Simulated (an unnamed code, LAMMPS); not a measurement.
**Glassy 63SiO2-22Al2O3-15ZnO (mol %) (89 atoms): from LDA to hybrid functionals**

Aim: see how levels and forces of glassy 63SiO2-22Al2O3-15ZnO (mol %) (89 atoms) change from semilocal to hybrid functionals, and at what cost.

Calculated with the unnamed code; Kohn-Sham DFT, PBE, PAW (set soft_2), plane waves.

## Step 1: The structure

The cell holds 89 atoms: 17 Si, 12 Al, 4 Zn and 56 O. Cell: a = 10.358 Å, b = 10.358 Å, c = 10.358 Å, α = 90.0°, β = 90.0°, γ = 90.0°. 89 atoms (17 Si, 12 Al, 4 Zn, 56 O) placed at random at 2.7 g/cm³, melted at 4000 K for 10 ps at fixed volume with the Morse and Coulomb pair potential with partial charges (Pedone, Malavasi, Menziani, Cormack and Segre, J. Phys. Chem. B 110, 11780 (2006)). Quenched from 4000 K to 300 K at 20 K/ps and fixed volume, held 10 ps at zero pressure, then minimised at fixed cell.

Limits known from the start: The quench rate of 20 K/ps is orders of magnitude faster than experiment, which tends to freeze in extra defects. The network of bonds at the start is that of the classical potential that made the cell, and needn't be the one that DFT or experiment would give. The Brillouin zone is sampled at Γ only, in a cell whose shortest periodic width is 10 Å.

## Step 2: Making the structure

A classical potential makes the cell, at a small fraction of what the same run would cost in DFT.

This step: classical MD, Morse and Coulomb pair potential with partial charges (Pedone, Malavasi, Menziani, Cormack and Segre, J. Phys. Chem. B 110, 11780 (2006)) (LAMMPS 22 Jul 2025 - Update 4).

The input, in.lmp:

```
# melt-quench of Si17Al12Zn4O56
units metal
atom_style charge
boundary p p p
region box block 0 10.6376 0 10.6376 0 10.6376
create_box 4 box
mass 1 28.0850   # Si
mass 2 26.9815   # Al
mass 3 65.3800   # Zn
mass 4 15.9990   # O
create_atoms 1 random 17 579181 NULL overlap 1.5 maxtry 2000
create_atoms 2 random 12 579188 NULL overlap 1.5 maxtry 2000
create_atoms 3 random 4 579195 NULL overlap 1.5 maxtry 2000
create_atoms 4 random 56 579202 NULL overlap 1.5 maxtry 2000
pair_style hybrid/overlay pedone 5.5 coul/long 8.0
pair_coeff * * coul/long
pair_coeff 1 4 pedone 0.340554 2.006700 2.100000 1   # Si-O
pair_coeff 2 4 pedone 0.361581 1.900442 2.164818 0.9   # Al-O
pair_coeff 3 4 pedone 0.001221 3.150679 2.851850 1   # Zn-O
pair_coeff 4 4 pedone 0.042395 1.379316 3.618701 22   # O-O
set type 1 charge 2.4
set type 2 charge 1.8
set type 3 charge 1.2
set type 4 charge -1.2
kspace_style pppm 1.0e-4
neigh_modify delay 0 every 1 check yes
thermo_style custom step time temp pe press density
thermo_modify norm yes
timestep 0.002
thermo 100
min_style cg
minimize 1e-4 1e-4 200 2000
reset_timestep 0
velocity all create 4000 579182 mom yes dist gaussian
# [... 14 lines left out ...]
thermo 1666
fix md all npt temp 300 300 0.2 iso 0 0 2
run 5000 post no
unfix md
thermo 100
min_style cg
minimize 0 1e-3 2000 20000
write_dump all custom glass.dump id type xs ys zs modify sort id
```

Launch:

```console
$ lmp -in in.lmp -log none -nocite
```

Numbers of over 12 decimals in the logs are rounded to 6 here.

The log of the run:

```text
LAMMPS (22 Jul 2025 - Update 4)
Created orthogonal box = (0 0 0) to (10.6376 10.6376 10.6376)
Created 17 atoms
Created 12 atoms
Created 4 atoms
Created 56 atoms
PPPM initialization ...
  G vector (1/distance) = 0.38466043
  grid = 12 12 12
  estimated relative force accuracy = 5.2606932e-05
   Step          Time           Temp          PotEng         Press         Density
         0   0              0             -5.5117502      393788.52      2.7019862
        89   0.178          0             -15.303091     -21877.351      2.7019862
Loop on 1 MPI rank(s) for 89 steps with 89 atoms
Minimization stats:
  Stopping criterion = energy tolerance
[... 37 lines left out ...]
    103292   206.584        311.01943     -15.423392      1777.5124      2.9731343
    103500   207            297.08601     -15.427083     -13925.366      2.9270763
Loop on 1 MPI rank(s) for 5000 steps with 89 atoms
   Step          Time           Temp          PotEng         Press         Density
    103500   207            297.08601     -15.427083     -13925.401      2.9270763
    103513   207.026        297.08601     -15.464753     -4431.596       2.9270763
Loop on 1 MPI rank(s) for 13 steps with 89 atoms
Minimization stats:
  Stopping criterion = linesearch alpha is zero
  Energy initial, next-to-last, final =
      -15.427082844469  -15.4647531857901  -15.4647531857901
  Force two-norm initial, final = 10.804447 0.57693083
  Iterations, force evaluations = 13 61
```

## Step 3: Plane-wave single point

This run is the reference for what follows, at a cutoff of 420 eV.

The input, input.yaml:

```yaml
crystal:
  lattice:
    - [10.35762, 0.0, 0.0]
    - [0.0, 10.35762, 0.0]
    - [0.0, 0.0, 10.35762]
  atoms:
    - { symbol: Si, position: [0.09202, 0.79256, 0.88016] }
    - { symbol: Si, position: [0.93826, 0.43476, 0.87249] }
    - { symbol: Si, position: [0.38687, 0.87363, 0.40359] }
    - { symbol: Si, position: [0.87759, 0.63336, 0.38538] }
    - { symbol: Si, position: [0.82885, 0.76808, 0.9791] }
    - { symbol: Si, position: [0.37844, 0.1729, 0.3141] }
    - { symbol: Si, position: [0.28475, 0.87445, 0.66746] }
    - { symbol: Si, position: [0.75013, 0.00151, 0.16585] }
    - { symbol: Si, position: [0.39742, 0.5829, 0.65716] }
    - { symbol: Si, position: [0.70161, 0.40821, 0.02692] }
    - { symbol: Si, position: [0.29108, 0.55243, 0.92258] }
    - { symbol: Si, position: [0.88784, 0.25726, 0.21962] }
    - { symbol: Si, position: [0.03554, 0.14846, 0.83656] }
    - { symbol: Si, position: [0.61803, 0.62025, 0.22936] }
    - { symbol: Si, position: [0.5064, 0.9936, 0.82494] }
    - { symbol: Si, position: [0.5103, 0.17477, 0.05782] }
    - { symbol: Si, position: [0.49871, 0.42668, 0.42766] }
    - { symbol: Al, position: [0.13314, 0.33967, 0.35576] }
    - { symbol: Al, position: [0.71946, 0.24667, 0.49186] }
    - { symbol: Al, position: [0.00791, 0.57926, 0.1402] }
    - { symbol: Al, position: [0.90097, 0.92922, 0.42965] }
    - { symbol: Al, position: [0.456, 0.78918, 0.0513] }
    - { symbol: Al, position: [0.02452, 0.50812, 0.57924] }
    - { symbol: Al, position: [0.21283, 0.61866, 0.34944] }
    - { symbol: Al, position: [0.99481, 0.20094, 0.56716] }
    - { symbol: Al, position: [0.56204, 0.68581, 0.85684] }
    - { symbol: Al, position: [0.65417, 0.95477, 0.46372] }
    - { symbol: Al, position: [0.79406, 0.0433, 0.70163] }
    - { symbol: Al, position: [0.17823, 0.83006, 0.15681] }
    - { symbol: Zn, position: [0.19698, 0.27953, 0.07422] }
    - { symbol: Zn, position: [0.16278, 0.02902, 0.41348] }
    - { symbol: Zn, position: [0.71305, 0.52441, 0.63489] }
    - { symbol: Zn, position: [0.04447, 0.0345, 0.10259] }
    - { symbol: O, position: [0.09609, 0.16072, 0.69505] }
    - { symbol: O, position: [0.55221, 0.60137, 0.7139] }
    - { symbol: O, position: [0.96365, 0.28423, 0.86146] }
    - { symbol: O, position: [0.0011, 0.48717, 0.00172] }
    - { symbol: O, position: [0.32708, 0.86114, 0.10048] }
    - { symbol: O, position: [0.88858, 0.68917, 0.09591] }
    - { symbol: O, position: [0.94222, 0.76291, 0.8677] }
    - { symbol: O, position: [0.18568, 0.66894, 0.9139] }
    - { symbol: O, position: [0.23194, 0.45867, 0.31296] }
    - { symbol: O, position: [0.1167, 0.94959, 0.25364] }
    - { symbol: O, position: [0.51007, 0.85095, 0.89787] }
    - { symbol: O, position: [0.7823, 0.90215, 0.05337] }
    - { symbol: O, position: [0.39709, 0.01859, 0.33784] }
    - { symbol: O, position: [0.5855, 0.30444, 0.0177] }
    - { symbol: O, position: [0.63554, 0.39451, 0.51261] }
    - { symbol: O, position: [0.75601, 0.95328, 0.31576] }
    - { symbol: O, position: [0.352, 0.73094, 0.65968] }
    - { symbol: O, position: [0.04082, 0.28217, 0.22138] }
    - { symbol: O, position: [0.6206, 0.08367, 0.13586] }
    - { symbol: O, position: [0.04613, 0.3482, 0.5029] }
    - { symbol: O, position: [0.65544, 0.52907, 0.10748] }
    - { symbol: O, position: [0.73559, 0.64656, 0.32581] }
    - { symbol: O, position: [0.42872, 0.63508, 0.95897] }
    - { symbol: O, position: [0.4729, 0.09596, 0.93414] }
    - { symbol: O, position: [0.86587, 0.56547, 0.52734] }
    - { symbol: O, position: [0.93711, 0.77424, 0.3993] }
    - { symbol: O, position: [0.87454, 0.10413, 0.16492] }
    - { symbol: O, position: [0.81679, 0.26016, 0.35493] }
    - { symbol: O, position: [0.5278, 0.52655, 0.31556] }
    - { symbol: O, position: [0.99001, 0.06439, 0.46689] }
    - { symbol: O, position: [0.46143, 0.28801, 0.37277] }
    - { symbol: O, position: [0.23431, 0.1983, 0.36913] }
    - { symbol: O, position: [0.64338, 0.02371, 0.76626] }
    - { symbol: O, position: [0.70964, 0.70745, 0.90929] }
    - { symbol: O, position: [0.27104, 0.91586, 0.51865] }
    - { symbol: O, position: [0.39158, 0.97033, 0.72579] }
    - { symbol: O, position: [0.11966, 0.13987, 0.96618] }
    - { symbol: O, position: [0.5598, 0.74926, 0.17023] }
    - { symbol: O, position: [0.91981, 0.04514, 0.81388] }
    - { symbol: O, position: [0.08745, 0.87281, 0.01318] }
    - { symbol: O, position: [0.80765, 0.3375, 0.11816] }
    - { symbol: O, position: [0.32176, 0.51571, 0.77192] }
    - { symbol: O, position: [0.39015, 0.19435, 0.15731] }
    - { symbol: O, position: [0.1351, 0.60223, 0.50191] }
    - { symbol: O, position: [0.13893, 0.67263, 0.19433] }
    - { symbol: O, position: [0.32155, 0.74979, 0.34952] }
    - { symbol: O, position: [0.52611, 0.85454, 0.46272] }
    - { symbol: O, position: [0.41078, 0.49991, 0.5319] }
    - { symbol: O, position: [0.99056, 0.49281, 0.7411] }
    - { symbol: O, position: [0.27057, 0.43296, 0.00541] }
    - { symbol: O, position: [0.62633, 0.11245, 0.48394] }
    - { symbol: O, position: [0.79177, 0.93443, 0.56573] }
    - { symbol: O, position: [0.95589, 0.5329, 0.2959] }
    - { symbol: O, position: [0.83034, 0.20146, 0.61756] }
    - { symbol: O, position: [0.77664, 0.4422, 0.89277] }
    - { symbol: O, position: [0.16289, 0.86094, 0.75996] }
kpoints:
  mp_grid: { grid: [1, 1, 1] }
hamiltonian:
  xc: pbe
scf:
  occupations: { method: fermi_dirac, width: 0.025 }
output:
  forces: true
  stress: true
  populations: true
  dos:
    method: { smearing: { sigma: 0.08 } }
    de: 0.1
    projected: { site_lists: { Al: [Al], O: [O], Si: [Si], Zn: [Zn] } }
  eigenvalues: true
  write_density: true
  write_potential: true
  volumetric_format: npy
```

Launch:

```console
$ dft run input.yaml --threads 4 --pin off --max-ram 8192MiB --backend cpu --events-out ev --progress --plain --runs-dir out
```

The log of the run:

```text
Engine: dft, aarch64-unknown-linux-gnu
Pseudopotentials: kind: paw
Pseudopotential: Si, paw, valence charge 4, recommended cutoff 420 eV (normal), Si.paw
Pseudopotential: Al, paw, valence charge 3, recommended cutoff 420 eV (normal), Al.paw
Pseudopotential: Zn, paw, valence charge 12, recommended cutoff 420 eV (normal), Zn.paw
Pseudopotential: O, paw, valence charge 6, recommended cutoff 420 eV (normal), O.paw
[... 5 lines on functional and potentials left out ...]
Crystal: 89 atoms, lattice volume = 1111.168 Å³
Basis set: ecut = 420 eV, 21823 PW (Γ), exchange–correlation on 144×144×144 points (8 copies of the dense FFT grid, shifted against one another)
Bands: 333, of which v1, the nominal top of the filled ones, is band 244 counted from 1 (243 counted from 0)
Symmetry: 1 space group operations
Space group: P1 (ITA 1), of the structure as read, at distance tolerance 1.0e-4 Å
k-points: 1
[... 9 lines on functional and potentials left out ...]
Initial density: superposition of atomic densities (neutral atoms: chi_scale 0, normalization atom), corrected by the library's trained network
Initial wavefunctions: pseudopotential atomic-orbital guess
Functional: x = pbe(κ = 0.804, μ = 0.219515), c = pbe(β = 0.066725)
SCF iter   1: F=—  HF=-62399.228833 eV  |F-HF|=—  |Δ(HF+E_count)|=         —  Δρ=2.45e-3  dr2=9.10e-2  ethr=1.77e-3  ⟨swp⟩=6.0  Hψ=1482  notcnv=0  defer=39
preconditioner: auto → Resta (q_TF=auto, 2.379 Å⁻¹)  ε∞=3.4  [insulator: Δε(μ)=2.732 eV  Ē_g=15.767 eV  σ=0.025 eV  W_gap=1.00  n_scr=250 (ndim 8)  ℏωp=24.6 eV  f_vac=0.121  D(μ)=0.00/eV (n_scr^D=0)  ε∞_Penn≈3.4]
SCF iter   2: F=—  HF=-62399.225487 eV  |F-HF|=—  |Δ(HF+E_count)|=   3.35e-3  Δρ=1.40e-3  dr2=2.59e-2  ethr=1.86e-5  ⟨swp⟩=2.0  Hψ=555  notcnv=0  defer=83
SCF iter   3: F=—  HF=-62399.225741 eV  |F-HF|=—  |Δ(HF+E_count)|=   2.53e-4  Δρ=6.43e-4  dr2=6.88e-3  ethr=5.30e-6  ⟨swp⟩=2.0  Hψ=445  notcnv=0  defer=83
SCF iter   4: F=—  HF=-62399.224838 eV  |F-HF|=—  |Δ(HF+E_count)|=   9.03e-4  Δρ=1.97e-4  dr2=5.66e-4  ethr=1.41e-6  ⟨swp⟩=2.0  Hψ=444  notcnv=0  defer=83
SCF iter   5: F=—  HF=-62399.224805 eV  |F-HF|=—  |Δ(HF+E_count)|=   3.30e-5  Δρ=1.28e-4  dr2=1.58e-4  ethr=1.16e-7  ⟨swp⟩=2.0  Hψ=446  notcnv=0  defer=83
SCF iter   6: F=—  HF=-62399.224786 eV  |F-HF|=—  |Δ(HF+E_count)|=   1.85e-5  Δρ=5.38e-5  dr2=3.07e-5  ethr=3.23e-8  ⟨swp⟩=2.0  Hψ=447  notcnv=0  defer=83
SCF iter   7: F=—  HF=-62399.225855 eV  |F-HF|=—  |Δ(HF+E_count)|=   1.07e-3  Δρ=1.82e-5  dr2=4.73e-6  ethr=6.29e-9  ⟨swp⟩=2.0  Hψ=528  notcnv=0  defer=83
SCF iter   8: F=—  HF=-62399.225855 eV  |F-HF|=—  |Δ(HF+E_count)|=   5.01e-7  Δρ=1.14e-5  dr2=1.45e-6  ethr=9.70e-10  ⟨swp⟩=2.0  Hψ=440  notcnv=0  defer=83
SCF iter   9: F=—  HF=-62399.225854 eV  |F-HF|=—  |Δ(HF+E_count)|=   5.32e-7  Δρ=3.25e-6  dr2=1.37e-7  ethr=2.98e-10  ⟨swp⟩=2.0  Hψ=439  notcnv=0  defer=83
SCF iter  10: F=-62399.225854 eV  HF=-62399.225854 eV  |F-HF|=3.71e-8  |Δ(HF+E_count)|=   6.41e-8  Δρ=1.94e-6  dr2=4.00e-8  ethr=2.05e-11  ⟨swp⟩=18.0  Hψ=2916  notcnv=0
SCF 1 converged in 10 iterations: F = -62399.225854 eV  dr2 = 4.00e-8
  greatest PAW one-centre occupation: 0.990 electrons in one spin orbital (limit 2), on the Zn atom at site 29 (counted from 0), in its partial waves of l = 2
WARN: The input density's exchange-correlation potential varies sharply where the density is thin. Do not read a vacuum level from v_tot or v_xc, or from such a field of the output density. On a cell that repeats whose density bears no net charge and no dipole along the vacuum's axis use v_es (v_loc + v_h of the components); [...]
SCF converged after 10 iterations
Free energy (F): -62399.225854 eV
Harris-Foulkes:  -62399.225854 eV  (|F-HF|=3.71e-8)
Internal energy: -62399.225854 eV  (E = F + TS)
E sigma→0 (E₀):  -62399.225854 eV
Fermi energy:    5.522391 eV
--- Per-component energies (eV) ---
  E_band       = -1560.793371
  E_kinetic    = 11617.362493
  E_local      = -38299.294926  (includes V_loc(G=0)·N_el)
  E_nonlocal   = 5713.168133
  E_hartree    = 14938.196964
  E_xc         = -6143.309762
  E_vxc        = -6685.991923  (∫ρ·V_xc dr)
  E_paw        = -30574.805294  (= ΣΔE_a)
  E_vpaw       = -3782.575380  (= ΣTr[D̂ρ^β])
  E_aug_tail   = 0.142156  (compensation charges beyond the density's cutoff)
  E_ewald      = -19650.685618
  E_smearing   = -0.000000  (= −TS)
  E_closure    = 0.000000  (closes the sum)
  Σ components = -62399.225854   (vs F -62399.225854, Δ=0.00e0)
--- Forces (eV/Å), atoms counted from 1 ---
  atom   1  Si     0.90860424    -0.79142181     1.29574853
  atom   2  Si     0.00073351    -0.65384901     0.88656874
  atom   3  Si     0.20351496     1.09091634     0.86887956
  atom   4  Si     0.05430634    -0.01539392    -1.19213224
  atom   5  Si     1.66008653    -0.20077223     1.57750657
  atom   6  Si    -0.11430923    -0.84397168     0.46502266
  atom   7  Si     1.14594986    -1.47389179     1.07331976
  atom   8  Si    -0.01209202     0.75686552    -0.19858130
  atom   9  Si     0.34205098     1.23400558     1.60180672
  atom  10  Si     1.26063318    -0.81712174     1.12643260
  atom  11  Si     0.54560048     2.39596700    -1.43187685
  atom  12  Si    -1.76075724    -0.58511120     0.35902785
  atom  13  Si    -1.81396628     0.78848563    -1.31767918
  atom  14  Si     0.83604432    -0.62028037    -0.28506478
[...]
atom  88  O     -0.84629754     0.32893680    -1.05516356
  atom  89  O     -0.80992189     0.89325499    -0.82591504
  max |Σ_I F_I| component: 7.80e-5 eV/Å
--- Stress (GPa, compression-positive) ---
        8.553571      -0.458824       0.255372
       -0.458818       7.957280      -0.204733
        0.255373      -0.204741       6.644852
  P = ⅓ Tr σ = 7.7186 GPa (77.186 kbar)
--- Band table (eV) ---
  k-point 0: bands = ["-16.9492", "-16.6402", "-16.5221", "-16.3063", [... 317 levels ...], "14.4193", "14.4823", "14.5319", "14.5603", "14.6036", "14.6443", "14.6732", "14.7741", "14.8056", "14.8927", "14.9380", "14.9586"]
--- Löwdin populations: 89 sites ---
  site symbol       q [e]
     0     Si      2.2143
     1     Si      2.2673
     2     Si      2.2597
[...]
88      O      6.7654
  spilling = 0.011115 (of n_electrons = 488.000000)
```

Elapsed: 17 s, on 4 threads of Arm Neoverse V1, shared host; peak memory 1.4 GiB.

The program notes that the exchange-correlation potential is rough where the density is thin.

Read from the output:

- free energy: -62399.2259 eV
- free energy per atom: -701.1149 eV/atom
- SCF cycles: 10
- pressure: 7.719 GPa
- r.m.s. force component: 0.7704 eV/Å
- longest force: 3.245 eV/Å
- Fermi energy: 5.522 eV
- gap (highest filled to lowest empty level): 2.591 eV
- spilling of the projection: 0.01111

The r.m.s. force component of 0.77 eV/Å and the pressure of 7.7 GPa set the scale for the differences below.

(Continued in part 2 of 3.)

[Logs are printed without paths, hosts, clocks, repeated set-up lines and the standing remarks that a program may print on its own settings, such as how far it seeks lower states.]

[Hosts, paths, dates, database ids (printed as entryN), source tags and the programs' standing remarks are cut or masked in the printed files.]
